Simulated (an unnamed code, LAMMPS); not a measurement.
# A frame of liquid 66SiO2-6Al2O3-6FeO-9MgO-9CaO-3K2O (mol %) from 1700 K, run at 300 K (92 atoms): a short ab initio trajectory

Aim: follow a frame of liquid 66SiO2-6Al2O3-6FeO-9MgO-9CaO-3K2O (mol %) from 1700 K, run at 300 K (92 atoms) for a short time with forces from DFT, then look at structure and electrons in the last frame.

Program: the unnamed code. Level of theory: Kohn-Sham DFT, PBE, PAW (set soft_2), plane waves. Results are calculated unless marked as measured.

## 1. Starting point

The cell holds 92 atoms: 21 Si, 4 Al, 2 Fe, 3 Mg, 3 Ca, 2 K and 57 O. Cell: a = 11.009 Å, b = 11.009 Å, c = 11.009 Å, α = 90.0°, β = 90.0°, γ = 90.0°. 92 atoms (21 Si, 4 Al, 2 Fe, 3 Mg, 3 Ca, 2 K, 57 O) placed at random at 2.54 g/cm³, melted at 3000 K for 20 ps at fixed volume with the Buckingham and Coulomb pair potential of Guillot and Sator (Geochim. Cosmochim. Acta 71, 1249 (2007)) with the boron terms of Wang et al. (J. Non-Cryst. Solids 498, 294 (2018)). Snapshot at the end of a hold of 10 ps at 1700 K and zero pressure.

Limits known from the start: The network of bonds at the start is that of the classical potential that made the cell, and needn't be the one that DFT or experiment would give. The cell was made at 1700 K but the dynamics is set to 300 K: the trajectory isn't one at 1700 K. Without a Hubbard term or exact exchange, open shells on Fe are likely too delocalised. Sampling is at Γ alone, for a cell whose shortest periodic width is 11 Å.

## 2. Making the structure

A classical potential supplies the starting structure, since it reaches far longer times than DFT.

This step: classical MD, Buckingham and Coulomb pair potential of Guillot and Sator (Geochim. Cosmochim. Acta 71, 1249 (2007)) with the boron terms of Wang et al. (J. Non-Cryst. Solids 498, 294 (2018)) (LAMMPS 22 Jul 2025 - Update 4).

File in.lmp:

```
# melt-quench of Si21Al4Fe2Mg3Ca3K2O57
units metal
atom_style charge
boundary p p p
region box block 0 10.9259 0 10.9259 0 10.9259
create_box 7 box
mass 1 28.0850   # Si
mass 2 26.9815   # Al
mass 3 55.8450   # Fe
mass 4 24.3050   # Mg
mass 5 40.0780   # Ca
mass 6 39.0983   # K
mass 7 15.9990   # O
create_atoms 1 random 21 590723 NULL overlap 1.5 maxtry 2000
create_atoms 2 random 4 590730 NULL overlap 1.5 maxtry 2000
create_atoms 3 random 2 590737 NULL overlap 1.5 maxtry 2000
create_atoms 4 random 3 590744 NULL overlap 1.5 maxtry 2000
create_atoms 5 random 3 590751 NULL overlap 1.5 maxtry 2000
create_atoms 6 random 2 590758 NULL overlap 1.5 maxtry 2000
create_atoms 7 random 57 590765 NULL overlap 1.5 maxtry 2000
pair_style buck/coul/long 9.0
pair_coeff * * 0.0 1.0 0.0
pair_coeff 1 7 50306.10 0.161 46.2978   # Si-O
pair_coeff 2 7 28538.42 0.172 34.5778   # Al-O
pair_coeff 3 7 13032.93 0.19 0   # Fe-O
pair_coeff 4 7 32652.64 0.178 27.281   # Mg-O
pair_coeff 5 7 155667.70 0.178 42.2597   # Ca-O
pair_coeff 6 7 2284.77 0.29 0   # K-O
pair_coeff 7 7 9022.79 0.265 85.0921   # O-O
set type 1 charge 1.89
set type 2 charge 1.4175
set type 3 charge 0.945
set type 4 charge 0.945
set type 5 charge 0.945
# [... 30 lines left out ...]
compute msd all msd com yes
thermo 2500
fix md all npt temp 1700 1700 0.1 iso 0 0 1
run 10000 post no
print "== T1700: mean square displacement over the hold $(c_msd[4]:%.2f) A^2"
unfix md
uncompute msd
write_dump all custom T1700.dump id type xs ys zs modify sort id
```

On the command line:

```sh
$ lmp -in in.lmp -log none -nocite
```

Numbers of over 12 decimals in the logs are rounded to 6 here.

The log of the run:

```text
LAMMPS (22 Jul 2025 - Update 4)
Created orthogonal box = (0 0 0) to (10.9259 10.9259 10.9259)
Created 21 atoms
Created 4 atoms
Created 2 atoms
Created 3 atoms
Created 3 atoms
Created 2 atoms
Created 57 atoms
PPPM initialization ...
  G vector (1/distance) = 0.32545042
  grid = 9 9 9
  estimated relative force accuracy = 7.2120709e-05
   Step          Time           Temp          PotEng         Press         Density
         0   0              0              0.55480699     895729.12      2.53698
        99   0.099          0             -9.9188985     -11290.848      2.53698
Minimization stats:
  Stopping criterion = energy tolerance
  Energy initial, next-to-last, final =
     0.554806985978995   -9.9179618788359  -9.91889846478781
  Force two-norm initial, final = 382.05144 2.7450433
  Iterations, force evaluations = 99 145
   Step          Time           Temp          PotEng         Press         Density
[... 10 lines left out ...]
     16665   16.665         3190.0244     -9.653167       31587.743      2.53698
     19998   19.998         3254.8498     -9.6303806      11902.681      2.53698
[... 1 line left out ...]
   Step          Time           Temp          PotEng         Press         Density
[... 5 lines left out ...]
   Step          Time           Temp          PotEng         Press         Density
[... 4 lines left out ...]
   Step          Time           Temp          PotEng         Press         Density
[... 2 lines left out ...]
     45000   45             1748.7087     -9.8939526     -5586.8271      2.4707442
     47500   47.5           1695.8999     -9.9283298      15926.324      2.483303
     50000   50             1687.9621     -9.9448594      28281.249      2.567597
     51000   51             1706.4765     -9.9225936      18680.996      2.4797525
== T1700: mean square displacement over the hold 2.11 A^2
```

## 3. Single point at the start

A single point comes first, to see the forces before anything moves.

File input.yaml:

```yaml
crystal:
  lattice:
    - [11.00931, 0.0, 0.0]
    - [0.0, 11.00931, 0.0]
    - [0.0, 0.0, 11.00931]
  atoms:
    - { symbol: Si, position: [0.061, 0.10279, 0.64253] }
    - { symbol: Si, position: [0.45732, 0.48133, 0.46917] }
    - { symbol: Si, position: [0.033, 0.70114, 0.00249] }
    - { symbol: Si, position: [0.4598, 0.46796, 0.17371] }
    - { symbol: Si, position: [0.0424, 0.54974, 0.38144] }
    - { symbol: Si, position: [0.43492, 0.82264, 0.24886] }
    - { symbol: Si, position: [0.76539, 0.63009, 0.31586] }
    - { symbol: Si, position: [0.48631, 0.19231, 0.14171] }
    - { symbol: Si, position: [0.84218, 0.35169, 0.84349] }
    - { symbol: Si, position: [0.04878, 0.22497, 0.02847] }
    - { symbol: Si, position: [0.67736, 0.15705, 0.74523] }
    - { symbol: Si, position: [0.48082, 0.20574, 0.40502] }
    - { symbol: Si, position: [0.01009, 0.0631, 0.38489] }
    - { symbol: Si, position: [0.50935, 0.88228, 0.53624] }
    - { symbol: Si, position: [0.9371, 0.36813, 0.60131] }
    - { symbol: Si, position: [0.90653, 0.84788, 0.21204] }
    - { symbol: Si, position: [0.38184, 0.90154, 0.80594] }
    - { symbol: Si, position: [0.6527, 0.62912, 0.58765] }
    - { symbol: Si, position: [0.17643, 0.46539, 0.15204] }
    - { symbol: Si, position: [0.32074, 0.17583, 0.89438] }
    - { symbol: Si, position: [0.28247, 0.69258, 0.438] }
    - { symbol: Al, position: [0.73633, 0.18004, 0.50635] }
    - { symbol: Al, position: [0.06153, 0.8723, 0.7955] }
    - { symbol: Al, position: [0.6453, 0.64856, 0.06932] }
    - { symbol: Al, position: [0.79482, 0.6006, 0.85618] }
    - { symbol: Fe, position: [0.79275, 0.12292, 0.05382], spin: -4.0 }
    - { symbol: Fe, position: [0.76598, 0.94871, 0.68976], spin: -4.0 }
    - { symbol: Mg, position: [0.31829, 0.99567, 0.38179] }
    - { symbol: Mg, position: [0.37903, 0.14991, 0.65506] }
    - { symbol: Mg, position: [0.05169, 0.80603, 0.5271] }
    - { symbol: Ca, position: [0.65647, 0.91438, 0.99767] }
    - { symbol: Ca, position: [0.67388, 0.96137, 0.32861] }
    - { symbol: Ca, position: [0.18774, 0.02021, 0.11484] }
    - { symbol: K, position: [0.48595, 0.53743, 0.82385] }
    - { symbol: K, position: [0.20654, 0.53147, 0.82773] }
    - { symbol: O, position: [0.33268, 0.56135, 0.47188] }
    - { symbol: O, position: [0.36977, 0.04213, 0.848] }
    - { symbol: O, position: [0.57011, 0.16229, 0.65155] }
    - { symbol: O, position: [0.98488, 0.76738, 0.12763] }
    - { symbol: O, position: [0.55526, 0.52064, 0.576] }
    - { symbol: O, position: [0.6021, 0.13986, 0.08039] }
    - { symbol: O, position: [0.7949, 0.31645, 0.55248] }
    - { symbol: O, position: [0.24789, 0.82167, 0.8032] }
    - { symbol: O, position: [0.41486, 0.10022, 0.47269] }
    - { symbol: O, position: [0.43353, 0.15805, 0.26993] }
    - { symbol: O, position: [0.77818, 0.45004, 0.9341] }
    - { symbol: O, position: [0.93729, 0.26291, 0.91657] }
    - { symbol: O, position: [0.88468, 0.12256, 0.41558] }
    - { symbol: O, position: [0.49128, 0.50409, 0.31749] }
    - { symbol: O, position: [0.71717, 0.57762, 0.19532] }
    - { symbol: O, position: [0.06316, 0.83851, 0.9472] }
    - { symbol: O, position: [0.56768, 0.79572, 0.16984] }
    - { symbol: O, position: [0.35653, 0.70747, 0.30325] }
    - { symbol: O, position: [0.14624, 0.08387, 0.3437] }
    - { symbol: O, position: [0.8925, 0.43273, 0.72383] }
    - { symbol: O, position: [0.99252, 0.23533, 0.64508] }
    - { symbol: O, position: [0.72037, 0.61693, 0.45487] }
    - { symbol: O, position: [0.42733, 0.91012, 0.65463] }
    - { symbol: O, position: [0.78079, 0.11642, 0.65433] }
    - { symbol: O, position: [0.13432, 0.67598, 0.40692] }
    - { symbol: O, position: [0.00368, 0.09718, 0.08572] }
    - { symbol: O, position: [0.19772, 0.10915, 0.62366] }
    - { symbol: O, position: [0.746, 0.62698, 0.70621] }
    - { symbol: O, position: [0.55232, 0.74075, 0.56268] }
    - { symbol: O, position: [0.79102, 0.77964, 0.2976] }
    - { symbol: O, position: [0.67385, 0.05584, 0.85729] }
    - { symbol: O, position: [0.02396, 0.45027, 0.49711] }
    - { symbol: O, position: [0.01693, 0.03192, 0.78478] }
    - { symbol: O, position: [0.35872, 0.93094, 0.19185] }
    - { symbol: O, position: [0.5185, 0.33856, 0.14932] }
    - { symbol: O, position: [0.26778, 0.82281, 0.48983] }
    - { symbol: O, position: [0.0272, 0.99954, 0.53506] }
    - { symbol: O, position: [0.73902, 0.70257, 0.96446] }
    - { symbol: O, position: [0.7335, 0.26589, 0.81263] }
    - { symbol: O, position: [0.9779, 0.78813, 0.70692] }
    - { symbol: O, position: [0.91173, 0.58138, 0.31845] }
    - { symbol: O, position: [0.95984, 0.61596, 0.9073] }
    - { symbol: O, position: [0.62308, 0.19109, 0.40783] }
    [... 8 atom lines left out ...]
    - { symbol: O, position: [0.35332, 0.26803, 0.79101] }
    - { symbol: O, position: [0.8188, 0.94606, 0.13121] }
    - { symbol: O, position: [0.13523, 0.48032, 0.29443] }
    - { symbol: O, position: [0.48085, 0.8806, 0.38784] }
    - { symbol: O, position: [0.43338, 0.33922, 0.44486] }
    - { symbol: O, position: [0.63321, 0.95161, 0.54223] }
magnetization:
  spin_polarized: true
kpoints:
  mp_grid: { grid: [1, 1, 1] }
hamiltonian:
  xc: pbe
scf:
  occupations: { method: gaussian, width: 0.05 }
  lower_state_search: "off"
output:
  forces: true
```

On the command line:

```sh
$ dft run input.yaml --threads 4 --pin off --max-ram 15872MiB --backend cpu --events-out ev --progress --plain --runs-dir out
```

The log of the run:

```text
Engine: dft, aarch64-unknown-linux-gnu
Pseudopotentials: kind: paw
Pseudopotential: Si, paw, valence charge 4, recommended cutoff 420 eV (normal), Si.paw
Pseudopotential: Al, paw, valence charge 3, recommended cutoff 420 eV (normal), Al.paw
Pseudopotential: Fe, paw, valence charge 16, recommended cutoff 420 eV (normal), Fe.paw
Pseudopotential: Mg, paw, valence charge 10, recommended cutoff 420 eV (normal), Mg.paw
Pseudopotential: Ca, paw, valence charge 10, recommended cutoff 420 eV (normal), Ca.paw
Pseudopotential: K, paw, valence charge 9, recommended cutoff 420 eV (normal), K.paw
Pseudopotential: O, paw, valence charge 6, recommended cutoff 420 eV (normal), O.paw
Functional definition: PBE
  parameter kappa = 0.804
  parameter beta = 0.066725
  exchange = pbe_x(kappa = kappa, mu = beta*pi^2/3)
  correlation = pbe_c(beta = beta)
Crystal: 92 atoms, lattice volume = 1334.382 Å³
Basis set: ecut = 420 eV, 26001 PW (Γ), exchange–correlation on 150×150×150 points (8 copies of the dense FFT grid, shifted against one another)
Bands: 370, of which v1, the nominal top of the filled ones, is band 274 counted from 1 (273 counted from 0)
Symmetry: 1 space group operations
Space group: P1 (ITA 1), of the structure as read, at distance tolerance 1.1e-4 Å
Magnetic group: BNS 1.1 (UNI 1), of the structure as read, at distance tolerance 1.1e-4 Å
k-points: 1
Non-local potential: Si, projectors of the file, l = 0: 2, l = 1: 2, l = 2: 2
Non-local potential: Al, projectors of the file, l = 0: 2, l = 1: 2, l = 2: 1
Non-local potential: Fe, projectors of the file, l = 0: 3, l = 1: 2, l = 2: 3, l = 3: 1
Non-local potential: Mg, projectors of the file, l = 0: 3, l = 1: 2, l = 2: 1
Non-local potential: Ca, projectors of the file, l = 0: 3, l = 1: 2, l = 2: 2
Non-local potential: K, projectors of the file, l = 0: 3, l = 1: 2, l = 2: 2
Non-local potential: O, projectors of the file, l = 0: 2, l = 1: 2, l = 2: 1
PAW form: soft (Blöchl's): semilocal exchange-correlation on the pseudo side does not see the compensation charge
PAW one-centre angular grid: Si, 110 points (default); XC on 64 Gauss nodes
PAW one-centre angular grid: Al, 110 points (default); XC on 64 Gauss nodes
PAW one-centre angular grid: Fe, 590 points (default); XC on 64 Gauss nodes
PAW one-centre angular grid: Mg, 110 points (default); XC on 64 Gauss nodes
PAW one-centre angular grid: Ca, 110 points (default); XC on 64 Gauss nodes
PAW one-centre angular grid: K, 110 points (default); XC on 64 Gauss nodes
PAW one-centre angular grid: O, 110 points (default); XC on 64 Gauss nodes
Initial density: superposition of atomic densities (chi_scale 0.1, normalization cell, long waves 1 % of neutral atoms (reshape's long-wave potential 1.01 eV rms, cloud 2.69 Å wide))
Starting moments: Σ|m| = 8 μB on 2 of 92 sites
Initial wavefunctions: pseudopotential atomic-orbital guess
Functional: x = pbe(κ = 0.804, μ = 0.219515), c = pbe(β = 0.066725)
SCF iter   1: F=—  HF=-71295.984317 eV  |F-HF|=—  |Δ(HF+E_count)|=         —  Δρ=1.51e-1 (↑1.51e-1 ↓6.95e-2)  dr2=1.21e3  dr2_m=3.83e1  M=-0.709 μB ∫|m|=1.000 μB  β_m=0.30  ethr=3.10e-3  ⟨swp⟩=11.0  Hψ=3781  notcnv=0  defer=127
preconditioner: auto → Kerker (q_TF=auto, 2.352 Å⁻¹)  [metal: Δε(μ)=0.049 eV  Ē_g=13.877 eV  σ=0.050 eV  W_gap=0.44  n_scr=256 (ndim 8)  ℏωp=22.3 eV  f_vac=0.081  D(μ)=35.24/eV (n_scr^D=250)]
spin=Collinear: Kerker preconditioning applied to the charge; magnetization (m = ρ↑ − ρ↓) channel mixes plain (no charge-response kernel on spin).
SCF iter   2: F=—  HF=-71223.867911 eV  |F-HF|=—  |Δ(HF+E_count)|=    7.21e1  Δρ=6.21e-2 (↑6.21e-2 ↓5.29e-2)  dr2=1.92e2  dr2_m=9.75e-1  M=-9.464 μB ∫|m|=10.302 μB  β_m=0.30  ethr=3.10e-3  ⟨swp⟩=6.5  Hψ=2424  notcnv=0  defer=176
[...]
SCF iter  37: F=—  HF=-71182.153219 eV  |F-HF|=—  |Δ(HF+E_count)|=   3.30e-6  Δρ=2.79e-5 (↑2.79e-5 ↓9.20e-6)  dr2=1.30e-5  dr2_m=1.88e-6  M=-8.000 μB ∫|m|=8.120 μB  β_m=0.70  ethr=1.78e-9  ⟨swp⟩=2.0  Hψ=1110  notcnv=0  defer=179
SCF iter  38: F=—  HF=-71182.153219 eV  |F-HF|=—  |Δ(HF+E_count)|=   3.49e-7  Δρ=1.11e-5 (↑1.11e-5 ↓3.33e-6)  dr2=1.09e-6  dr2_m=3.39e-7  M=-8.000 μB ∫|m|=8.120 μB  β_m=0.85  ethr=1.78e-9  ⟨swp⟩=2.0  Hψ=1110  notcnv=0  defer=179
SCF iter  39: F=—  HF=-71182.153219 eV  |F-HF|=—  |Δ(HF+E_count)|=   7.78e-7  Δρ=9.62e-6 (↑9.62e-6 ↓5.51e-6)  dr2=1.86e-6  dr2_m=1.81e-7  M=-8.000 μB ∫|m|=8.120 μB  β_m=0.80  ethr=1.99e-10  ⟨swp⟩=3.0  Hψ=1112  notcnv=0  defer=179
SCF iter  40: F=—  HF=-71182.153220 eV  |F-HF|=—  |Δ(HF+E_count)|=   2.41e-7  Δρ=9.00e-6 (↑9.00e-6 ↓4.02e-6)  dr2=1.50e-6  dr2_m=1.68e-7  M=-8.000 μB ∫|m|=8.120 μB  β_m=0.71  ethr=1.99e-10  ⟨swp⟩=2.0  Hψ=1110  notcnv=0  defer=179
SCF iter  41: F=—  HF=-71182.153220 eV  |F-HF|=—  |Δ(HF+E_count)|=   1.66e-7  Δρ=5.85e-6 (↑5.85e-6 ↓3.03e-6)  dr2=6.05e-7  dr2_m=6.64e-8  M=-8.000 μB ∫|m|=8.120 μB  β_m=0.65  ethr=1.99e-10  ⟨swp⟩=2.0  Hψ=1110  notcnv=0  defer=179
SCF iter  42: F=—  HF=-71182.153220 eV  |F-HF|=—  |Δ(HF+E_count)|=   5.75e-8  Δρ=3.88e-6 (↑3.88e-6 ↓6.20e-7)  dr2=1.18e-7  dr2_m=4.50e-8  M=-8.000 μB ∫|m|=8.120 μB  β_m=0.82  ethr=1.10e-10  ⟨swp⟩=2.5  Hψ=1111  notcnv=0  defer=179
SCF iter  43: F=—  HF=-71182.153220 eV  |F-HF|=—  |Δ(HF+E_count)|=   2.75e-7  Δρ=6.30e-6 (↑6.30e-6 ↓1.51e-6)  dr2=7.73e-7  dr2_m=9.25e-8  M=-8.000 μB ∫|m|=8.120 μB  β_m=0.67  ethr=1.82e-11  ⟨swp⟩=4.0  Hψ=1991  notcnv=0  recentre
SCF iter  44: F=—  HF=-71182.153220 eV  |F-HF|=—  |Δ(HF+E_count)|=   3.49e-9  Δρ=5.38e-6 (↑5.38e-6 ↓1.56e-6)  dr2=5.50e-7  dr2_m=7.13e-8  M=-8.000 μB ∫|m|=8.120 μB  β_m=0.49  ethr=2.15e-11  ⟨swp⟩=2.5  Hψ=1111  notcnv=0  defer=179
SCF iter  45: F=-71182.153220 eV  HF=-71182.153220 eV  |F-HF|=1.35e-8  |Δ(HF+E_count)|=   5.30e-8  Δρ=1.34e-6 (↑1.34e-6 ↓3.16e-7)  dr2=2.43e-8  dr2_m=4.92e-9  M=-8.000 μB ∫|m|=8.120 μB  ethr=1.82e-11  ⟨swp⟩=2.0  Hψ=2163  notcnv=0
SCF 1 converged in 45 iterations: F = -71182.153220 eV  dr2 = 2.43e-8
[...]
SCF converged after 45 iterations
Magnetization: -8.0000 μB (270.0000 up, 278.0000 down)
Absolute magnetization: 8.1208 μB (∫|ρ↑−ρ↓|, with the PAW one-centre terms)
Spin contamination: 0.0217 ħ² per cell (⟨S²⟩ above its minimum at these occupations)
Per-site moments (μB) at R_I (Å): [(0.000116219, 0.627443), (-1.7939250922105627e-6, 0.663710), (-7.009721011323859e-6, 0.668506), (-4.6462981332626166e-5, 0.654724), (-4.782411139330173e-6, 0.658217), [...]
Free energy (F): -71182.153220 eV
Harris-Foulkes:  -71182.153220 eV  (|F-HF|=1.35e-8)
Internal energy: -71182.152614 eV  (E = F + TS)
E sigma→0 (E₀):  -71182.152917 eV
Entropy (-TS):   -0.000606 eV (-0.007 meV/atom)
Fermi energy:    4.802128 eV
--- Per-component energies (eV) ---
  E_band       = -4421.078144
  E_kinetic    = 13397.128485
  E_local      = -49812.290598  (includes V_loc(G=0)·N_el)
  E_nonlocal   = 4241.872389
  E_hartree    = 19304.156344
  E_xc         = -6553.139891
  E_vxc        = -7755.903327  (∫ρ·V_xc dr)
  E_paw        = -29448.178743  (= ΣΔE_a)
  E_vpaw       = -3100.342479  (= ΣTr[D̂ρ^β])
  E_aug_tail   = 0.145452  (compensation charges beyond the density's cutoff)
  E_ewald      = -22311.846053
  E_smearing   = -0.000606  (= −TS)
  E_closure    = 0.000000  (closes the sum)
  Σ components = -71182.153220   (vs F -71182.153220, Δ=0.00e0)
--- Forces (eV/Å), atoms counted from 1 ---
  atom   1  Si    -1.70591225    -1.92965885     3.63176254
  atom   2  Si     0.86570844     0.65583294    -4.00527537
  atom   3  Si    -0.33286618    -0.37567400     0.22297416
  atom   4  Si     0.12492358     1.83788998     0.47210484
  atom   5  Si    -0.49575714    -0.84310739     0.26750730
  atom   6  Si     2.09216766    -2.15977141    -0.95118528
  atom   7  Si     3.08283392     0.94625419     1.19794679
  atom   8  Si    -0.18995408     2.85084983    -4.38156952
  atom   9  Si     0.54153157     1.14107397     1.77913593
  atom  10  Si    -0.91109295    -0.44568203    -4.54628098
  atom  11  Si    -2.46787490    -1.90401850     1.65742357
  atom  12  Si    -0.50834256     0.15443419     0.17415732
  atom  13  Si     0.47116262    -3.85533976     2.35392852
  atom  14  Si    -0.29066928    -1.78635700     2.30408566
[...]
atom  91  O     -0.52750555    -0.74314730     1.70680994
  atom  92  O      3.67636256     1.20685431    -0.50447971
  max |Σ_I F_I| component: 7.37e-5 eV/Å
```

Elapsed: 76 s, on 4 threads of Arm Neoverse V2, shared host; peak memory 2.8 GiB; 5 min of CPU time.

Reading the cycles: dr2 is the Hartree energy of the density residual (eV), the measure of convergence; HF is the Harris–Foulkes estimate of the energy, which meets the free energy F at convergence.

The run gave:

```
free energy            : -71182.1532 eV
free energy per atom   : -773.7191 eV/atom
SCF cycles             : 45
r.m.s. force component : 1.656 eV/Å
longest force          : 7.026 eV/Å
Fermi energy           : 4.802 eV
total moment           : -8 μB
absolute moment        : 8.121 μB
```

The r.m.s. force component of 1.7 eV/Å sets the starting point.

Length of the force by element:

```csv
element,coordination,atoms,mean length of the force (eV/Å),spread,least,most
Al,all,4,3.93,0.340,3.40,4.26
Ca,all,3,1.08,0.635,0.593,1.98
Fe,all,2,0.481,0.0301,0.451,0.511
K,all,2,0.625,0.152,0.472,0.777
Mg,all,3,1.58,0.494,0.891,2.04
O,all,57,2.29,1.16,0.334,5.42
Si,all,21,3.44,1.63,0.549,7.03
```

[end of part 1 of 3]

[Logs are printed without paths, hosts, clocks, repeated set-up lines and the standing remarks that a program may print on its own settings, such as how far it seeks lower states.]

[Hosts, paths, dates, database ids (printed as entryN), source tags and the programs' standing remarks are cut or masked in the printed files.]
